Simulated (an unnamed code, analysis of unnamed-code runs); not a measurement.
# LiF (Fm-3m): V_Li, q = 0, part 2 of 3

Aim: the structure, spin and electronic states of V_Li in LiF (Fm-3m) with charge 0. The model is a cell of 64 host atoms with 1 Li taken out.

unnamed code; plane-wave PAW DFT, r2SCAN; relaxation and single points of a defect supercell.

So far: The structure; Relaxing the atoms, r2SCAN.

## (2) Relaxing the atoms, r2SCAN (continued)

Level of this step: plane-wave PAW DFT, r2SCAN; relaxation of all atoms of a defect supercell (unnamed code).

Step by step:

```csv
step,energy less that of the first step (eV),largest force component (eV/Å)
1,0.0000,0.9466
2,-0.4095,0.4611
3,-0.6498,0.1093
4,-0.6625,0.0273
5,-0.6638,0.0096
```

The atoms that moved most (Å, from the sites as typed, ahead of the random displacement, the mean shift of all atoms taken out):

| atom | dx | dy | dz | length |
| --- | --- | --- | --- | --- |
| F60 | 0.000 | 0.000 | 0.093 | 0.093 |
| F62 | 0.092 | 0.000 | 0.000 | 0.092 |
| F61 | 0.000 | 0.092 | 0.000 | 0.092 |
| F31 | -0.092 | 0.000 | 0.000 | 0.092 |
| F53 | 0.000 | 0.000 | -0.092 | 0.092 |
| F46 | 0.000 | -0.091 | 0.000 | 0.091 |
| Li44 | -0.048 | 0.048 | 0.000 | 0.068 |
| Li12 | 0.048 | 0.048 | 0.000 | 0.068 |

The largest force component ends at 0.0096 eV/Å, within the tolerance of 0.01 eV/Å. The energy fell by 0.66 eV, counted from the randomly displaced start.

The atoms nearest to the centre after the run:

| atom | distance (Å) |
| --- | --- |
| F61 | 2.080 |
| F60 | 2.083 |
| F62 | 2.085 |
| F31 | 2.088 |
| F53 | 2.091 |
| F46 | 2.093 |
| Li57 | 2.746 |
| Li59 | 2.748 |
| Li58 | 2.750 |
| Li28 | 2.751 |
| Li27 | 2.752 |
| Li50 | 2.753 |
| Li42 | 2.755 |
| Li51 | 2.756 |
| Li44 | 2.757 |
| Li19 | 2.758 |

## (3) Single point on the relaxed structure

This run also reports how far each state near the gap is spread, and the spin density at the nuclei.

The input, q0_M1.point/input.yaml:

```yaml
crystal:
  checkpoint: "../q0_M1.relax_smeared.run"
  host: checkpoint
basis:
  ecutwfc: 500
  xc_grid: 2
hamiltonian:
  xc: r2scan
kpoints:
  mp_grid: { grid: [1, 1, 1] }
magnetization:
  spin_polarized: true
  initial_magnetization: 1
  spin_locking: { lock_magnetization: hard }
scf:
  occupations: { method: fermi_dirac, width: 0.01 }
  max_iter: 60
output:
  forces: true
  eigenvalues: true
  charged_corrections:
    epsilon: 2.09
    static_epsilon: 9.0
    defect_position: [0.5, 0.5, 0.5]
  eigenstates: { localisation: true }
  populations: true
  efg: {}
  band_densities: [{ bands: [v1, v1] }, { bands: [c1, c1] }]
  write_density: true
  write_potential: true
  volumetric_format: npy
checkpoint:
  read: "../q0_M1.relax_smeared.run"
  write: "../q0_M1.point.run"
  compress: false
  write_wavefunctions: false
  write_every: 100000
```

Run with:

```
dft run input.yaml --threads 4 --pin off --max-ram 14131MiB --backend cpu --events-out ev --progress --plain --runs-dir out
```

Numbers of over 12 decimals in the logs are rounded to 6 here.

The log of the run:

```text
[...]
crystal.checkpoint: the structure is that of <dir>, a `relax` run, at its step 5: its result, under r2scan at a charge of 0 e; 63 atoms read, 0 with a starting moment; crystal.structure_sha256 for this input is
[...]
Crystal: 63 atoms, lattice volume = 508.030 Å³
Basis set: ecut = 500 eV, 12965 PW (Γ), exchange–correlation on 120×120×120 points (8 copies of the dense FFT grid, shifted against one another)
Bands: 222, of which v1, the nominal top of the filled ones, is band 159 counted from 1 (158 counted from 0)
Symmetry: 1 space group operations
[...]
k-points: 1
[...]
Stability of the state it starts from, as read at its close in the collinear treatment: not read, because the mixer in use, unlike msr1, does not test its closes by its own steps (another_mixer); its run was given moments
Starting moments: Σ|m| = 1 μB on 63 of 63 sites; this step starts from the density that it was given
[...]
SCF iter   1: F=—  HF=-32373.922585 eV  |F-HF|=—  |Δ(HF+E_count)|=         —  Δρ=3.79e-6 (↑2.47e-6 ↓3.79e-6)  dr2=6.11e-8  dr2_τ=2.00e-9  dr2_m=1.06e-8  M=1.000 μB ∫|m|=1.085 μB  β_m=1.20  ethr=6.09e-11  ⟨swp⟩=3.0  Hψ=1054  notcnv=0
[...]
SCF iter   2: F=-32373.922585 eV  HF=-32373.922585 eV  |F-HF|=2.05e-8  |Δ(HF+E_count)|=   1.45e-8  Δρ=4.61e-6 (↑1.95e-6 ↓4.61e-6)  dr2=8.28e-8  dr2_τ=2.24e-9  dr2_m=2.27e-8  M=1.000 μB ∫|m|=1.085 μB  ethr=1.93e-11  ⟨swp⟩=6.0  Hψ=1679  notcnv=0
SCF 1 converged in 2 iterations: F = -32373.922585 eV  dr2 = 8.28e-8
[...]
this state was not tested for a lower state beside it, because the mixer in use, unlike msr1, does not test its closes by its own steps (another_mixer; see scf.mixing.algorithm and scf.lower_state_search)
SCF converged after 2 iterations
Magnetization: 1.0000 μB (159.0000 up, 158.0000 down)
Absolute magnetization: 1.0848 μB (∫|ρ↑−ρ↓|, with the PAW one-centre terms)
[...]
Per-site moments (μB) at R_I (Å): [(-6.878657625027549e-5, 0.821328), (-0.000170492, 0.820676), (-0.00016434, 0.820682), [... 60 left out ...]
Free energy (F): -32373.922585 eV
[...]
Internal energy: -32373.897580 eV  (E = F + TS)
E sigma→0 (E₀):  -32373.910082 eV
Entropy (-TS):   -0.025004 eV (-0.397 meV/atom)
Fermi energy:    0.487267 (↑ 5.584359, ↓ 0.487267) eV
[...]
--- Forces (eV/Å), atoms counted from 1 ---
  atom   1  Li     0.00058179     0.00198577    -0.00000029
  atom   2  Li    -0.00073249     0.00201192     0.00244861
  [... 25 atoms left out ...]
  atom  28  Li    -0.00464663     0.00655727    -0.00044000
  [... 2 atoms left out ...]
  atom  31  F     -0.00908366     0.00050242     0.00069063
  [... 14 atoms left out ...]
  atom  46  F      0.00021968    -0.00691072     0.00011386
  [... 6 atoms left out ...]
  atom  53  F      0.00114803    -0.00015363    -0.00957352
  [... 3 atoms left out ...]
  atom  57  Li     0.00022599     0.00796812     0.00510301
  atom  58  Li     0.00699963     0.00067961     0.00547201
  atom  59  Li     0.00497781     0.00766103     0.00058554
  atom  60  F      0.00046461    -0.00052726     0.00795660
  atom  61  F     -0.00024625     0.00800670    -0.00069875
  atom  62  F      0.00806801     0.00035965     0.00067291
  [... 1 atom left out ...]
  max |Σ_I F_I| component: 8.45e-3 eV/Å
--- PAW observables at the nuclei: V_zz in 10²¹ V/m², potentials from the cell's mean, atoms counted from 1 ---
  [... 54 lines on atoms farther from the defect left out ...]
  atom  28  Li V_zz =    +0.018719   η = 0.4427   by run symmetry: allowed
            electrostatic potential = -167.417388 V   contact ρ = 94.052538 e/Å³   contact ρ_s (e/Å³): all electrons -0.004843, valence -0.004558
  [... 4 lines on atoms farther from the defect left out ...]
  atom  31  F  V_zz =    +1.408589   η = 0.0226   by run symmetry: allowed
[...]
atom  46  F  V_zz =    +1.436637   η = 0.0027   by run symmetry: allowed
[...]
atom  53  F  V_zz =    +1.403357   η = 0.0176   by run symmetry: allowed
[...]
atom  57  Li V_zz =    +0.019259   η = 0.4232   by run symmetry: allowed
[...]
atom  58  Li V_zz =    +0.019201   η = 0.4194   by run symmetry: allowed
[...]
atom  59  Li V_zz =    +0.018945   η = 0.4387   by run symmetry: allowed
[...]
atom  60  F  V_zz =    +1.363033   η = 0.0110   by run symmetry: allowed
[...]
atom  61  F  V_zz =    +1.533170   η = 0.0090   by run symmetry: allowed
[...]
atom  62  F  V_zz =    +1.421987   η = 0.0153   by run symmetry: allowed
[...]
--- Band table (eV) ---
[...]
--- Löwdin populations: 63 sites ---
  site symbol       q [e]    m [muB]
     0     Li      2.2070    -0.0004
     1     Li      2.2056    -0.0005
  [... 25 atoms left out ...]
    27     Li      2.2037    -0.0010
  [... 2 atoms left out ...]
    30      F      7.6904     0.0800
  [... 14 atoms left out ...]
    45      F      7.6902     0.0803
  [... 6 atoms left out ...]
    52      F      7.6903     0.0801
  [... 3 atoms left out ...]
    56     Li      2.2036    -0.0010
    57     Li      2.2037    -0.0010
    58     Li      2.2036    -0.0010
    59      F      7.6909     0.0794
    60      F      7.6890     0.0818
    61      F      7.6903     0.0802
  [... 1 atom left out ...]
  spilling = 0.005079 (of n_electrons = 317.000000)
--- Band densities, each state counted as filled ---
  window                                       electrons  max residual (eV)  cut levels
  bands: [v1, v1]                    1.000000 + 1.000000             6.9e-9           2
  bands: [c1, c1]                    1.000000 + 1.000000             3.3e-5           0
```

Elapsed: 20 s, on 4 threads of Arm Neoverse V2, shared host; peak memory 1.1 GiB.

From eigenstates.tsv, first k-point; energies on the run's zero. The participation number counts the atoms that a state is spread over, of 63; bands count from 0.

| spin | band | energy (eV) | occupation | participation | largest share on | share |
| --- | --- | --- | --- | --- | --- | --- |
| down | 153 | 0.241 | 1.00 | 8.7 | F29 | 0.14 |
| down | 154 | 0.473 | 0.81 | 17.4 | F46 | 0.12 |
| down | 155 | 0.473 | 0.81 | 11.5 | F31 | 0.19 |
| down | 156 | 0.473 | 0.80 | 21.1 | F62 | 0.13 |
| down | 157 | 0.474 | 0.79 | 14.8 | F53 | 0.15 |
| down | 158 | 0.474 | 0.79 | 13.4 | F61 | 0.20 |
| down | 159 | 10.788 | 0.00 | 62.7 | F61 | 0.02 |
| down | 160 | 12.467 | 0.00 | 45.9 | F16 | 0.03 |
| down | 161 | 12.604 | 0.00 | 43.4 | F6 | 0.04 |
| down | 162 | 12.605 | 0.00 | 43.0 | F39 | 0.04 |
| down | 163 | 12.605 | 0.00 | 43.4 | F13 | 0.04 |
| up | 153 | 0.162 | 1.00 | 8.9 | F29 | 0.14 |
| up | 154 | 0.213 | 1.00 | 8.9 | F46 | 0.21 |
| up | 155 | 0.217 | 1.00 | 8.9 | F60 | 0.18 |
| up | 156 | 0.382 | 1.00 | 33.8 | F37 | 0.04 |
| up | 157 | 0.382 | 1.00 | 33.8 | F30 | 0.04 |
| up | 158 | 0.383 | 1.00 | 33.8 | F55 | 0.04 |
| up | 159 | 10.776 | 0.00 | 62.7 | F61 | 0.02 |
| up | 160 | 12.464 | 0.00 | 45.9 | F16 | 0.03 |
| up | 161 | 12.597 | 0.00 | 43.3 | F6 | 0.04 |
| up | 162 | 12.597 | 0.00 | 43.1 | F7 | 0.04 |
| up | 163 | 12.597 | 0.00 | 43.3 | F13 | 0.04 |

Valence electrons by atom (Löwdin), nearest atoms first, with the excess over far atoms of the same element, which can also hold differences between inequivalent host sites (the log counts sites from 0):

```csv
atom,distance from the centre (Å),electrons,excess
F61,2.08,7.689,-0.036
F60,2.08,7.691,-0.034
F62,2.09,7.690,-0.035
F31,2.09,7.690,-0.035
F53,2.09,7.690,-0.035
F46,2.09,7.690,-0.035
Li57,2.75,2.204,-0.002
Li59,2.75,2.204,-0.002
```

The largest moments in the atoms' spheres: F61 0.08, F46 0.07, F62 0.07, F53 0.07, F31 0.07, F60 0.07 μB.

Contact couplings A = (2/3) μ0 ge μB gN μN ρs / (2S h), for each element's most abundant magnetic isotope:

```csv
atom,isotope,distance from the centre (Å),contact spin density (e/Å³),A (MHz)
F61,19F,2.08,0.0641,40.0
F46,19F,2.09,0.0628,39.2
F62,19F,2.09,0.0627,39.1
F53,19F,2.09,0.0625,39.0
F31,19F,2.09,0.0624,38.9
F60,19F,2.08,0.0615,38.4
F45,19F,4.46,0.0242,15.1
F14,19F,4.47,0.0241,15.0
F47,19F,4.46,0.0240,15.0
F23,19F,4.46,0.0238,14.8
```

Spin density in the ac plane at fractional y = 0.500, through the centre, with atoms of Li and F within 0.45 Å of it.

Values in e/Å³, 12 rows by 16 columns, each cell a mean:
```
0.00 0.00 0.00 0.02 0.03 0.01 0.00 0.00 0.00 0.00 0.00 0.02 0.03 0.01 0.00 0.00
0.00 0.00 0.00 0.00 0.00 0.00 0.00 0.01 0.02 0.00 0.00 0.00 0.00 0.00 0.00 0.00
0.05 0.01 0.00 0.00 0.00 0.00 0.00 0.06 0.14 0.01 0.00 0.00 0.00 0.00 0.00 0.03
0.03 0.00 0.00 0.00 0.00 0.00 0.00 0.04 0.09 0.01 0.00 0.00 0.00 0.00 0.00 0.02
0.00 0.00 0.00 0.00 0.00 0.00 0.00 0.00 0.00 0.00 0.00 0.00 0.00 0.00 0.00 0.00
0.00 0.00 0.02 0.11 0.12 0.02 0.00 0.00 0.00 0.00 0.01 0.09 0.12 0.06 0.00 0.00
0.00 0.00 0.01 0.05 0.05 0.01 0.00 0.00 0.00 0.00 0.00 0.04 0.05 0.03 0.00 0.00
0.00 0.00 0.00 0.00 0.00 0.00 0.00 0.01 0.01 0.00 0.00 0.00 0.00 0.00 0.00 0.00
0.05 0.01 0.00 0.00 0.00 0.00 0.00 0.06 0.13 0.01 0.00 0.00 0.00 0.00 0.00 0.03
0.03 0.01 0.00 0.00 0.00 0.00 0.00 0.06 0.12 0.01 0.00 0.00 0.00 0.00 0.00 0.02
0.00 0.00 0.00 0.00 0.00 0.00 0.00 0.01 0.01 0.00 0.00 0.00 0.00 0.00 0.00 0.00
0.00 0.00 0.00 0.03 0.05 0.01 0.00 0.00 0.00 0.00 0.00 0.03 0.04 0.01 0.00 0.00
```
Columns run along a (8.0 Å), rows up along c (8.0 Å). Atoms in or near the plane, at fractional coordinates: Li at (0.00, 0.00), Li at (0.26, 0.26), F at (0.00, 0.25), F at (0.25, 0.00), Li at (0.00, 0.50), Li at (0.26, 0.74), F at (0.00, 0.75), F at (0.24, 0.50), Li at (0.50, 0.00), Li at (0.74, 0.26), F at (0.50, 0.24), F at (0.75, 0.00), Li at (0.74, 0.74), F at (0.50, 0.76) and more.

Electrostatic potential energy in the ac plane at fractional y = 0.500, through the centre, with atoms of Li and F within 0.45 Å of it. With pseudopotentials it is smooth inside the atoms' cores, unlike the true potential.

Values in eV, 12 rows by 16 columns, each cell a mean:
```
-15   0   5 -17 -24   0   4 -10 -15   0   5 -16 -24  -1   4 -10
  1   6   7   5   3   6   7   1  -2   6   7   4   4   6   7   4
-34  -6   4 -13 -22  -5   2 -29 -36  -8   2 -17 -20  -1   3 -26
-23   0   4 -10 -18  -3   6 -10 -17   2   3 -13 -16   0   5 -16
  2   6   7   3   2   7   9  10  10  10   8   5   1   6   7   4
-23  -4  -1 -30 -31   1  10  10  10  10   8 -20 -35 -13   3 -16
-15   0   3 -21 -21   4  10  10  10  10   9 -11 -25  -6   4 -10
  2   7   7   3   1   6   9   9   8   9   7   3   1   6   7   4
-33  -6   3 -15 -25  -6   4 -22 -29  -3   1 -19 -23  -2   3 -26
-25  -1   5  -7 -14  -1   4 -22 -29  -3   4 -10 -12   2   5 -17
  2   6   7   4   2   7   7   3   1   6   7   4   2   7   7   4
-23  -3   3 -27 -33  -5   3 -16 -23  -3   3 -25 -34  -7   3 -16
```
Columns run along a (8.0 Å; values clipped at the 3rd and 97th percentile), rows up along c (8.0 Å). Atoms in or near the plane, at fractional coordinates: Li at (0.00, 0.00), Li at (0.26, 0.26), F at (0.00, 0.25), F at (0.25, 0.00), Li at (0.00, 0.50), Li at (0.26, 0.74), F at (0.00, 0.75), F at (0.24, 0.50), Li at (0.50, 0.00), Li at (0.74, 0.26), F at (0.50, 0.24), F at (0.75, 0.00), Li at (0.74, 0.74), F at (0.50, 0.76) and more.

Valence density in the ac plane at fractional y = 0.500, through the centre, with atoms of Li and F within 0.45 Å of it. It is the smooth field of the valence electrons, not physical close to the nuclei.

Ten even steps from '_' (0 e/Å³) to '@' (12 e/Å³), each cell a mean:
```
--______::**==..____::--______::**++..____::
__________....__________________....________
____________________________________________
..__________________..::..________________..
##::______::::____..++%%--______--..____..==
@@--______++==____..++%%--____..**--____..**
--..______....______..::..______..________::
____________________________________________
____________________________________________
..______::--::__________________----..______
++..____++@@++________________::%%%%::____--
--______--##--________________..++**..____::
__________..____________________....________
____________________________________________
..________________________________________..
**::______----______--++::____..==::____..==
@@--______====____..##@@==____..++::____..**
--..________________--++::________________::
____________________________________________
____________________________________________
..______..--::________..______..--::________
++..____--@@**..____--++..____--@@##..____--
```
Columns run along a (8.0 Å), rows up along c (8.0 Å). Atoms in or near the plane, at fractional coordinates: Li at (0.00, 0.00), Li at (0.26, 0.26), F at (0.00, 0.25), F at (0.25, 0.00), Li at (0.00, 0.50), Li at (0.26, 0.74), F at (0.00, 0.75), F at (0.24, 0.50), Li at (0.50, 0.00), Li at (0.74, 0.26), F at (0.50, 0.24), F at (0.75, 0.00), Li at (0.74, 0.74), F at (0.50, 0.76) and more.

(Continued in part 3 of 3.)

[Logs are printed without paths, hosts, clocks, repeated set-up lines and the standing remarks that a program may print on its own settings, such as how far it seeks lower states.]

[Hosts, paths, dates, database ids (printed as entryN), source tags and the programs' standing remarks are cut or masked in the printed files.]

[A defect's name tells the site on which it was built; relaxed atoms can leave that site.]

[For some hosts the program warned that the k-mesh of the response run may be too coarse for force constants and the static dielectric constant; such warnings are not shown here.]
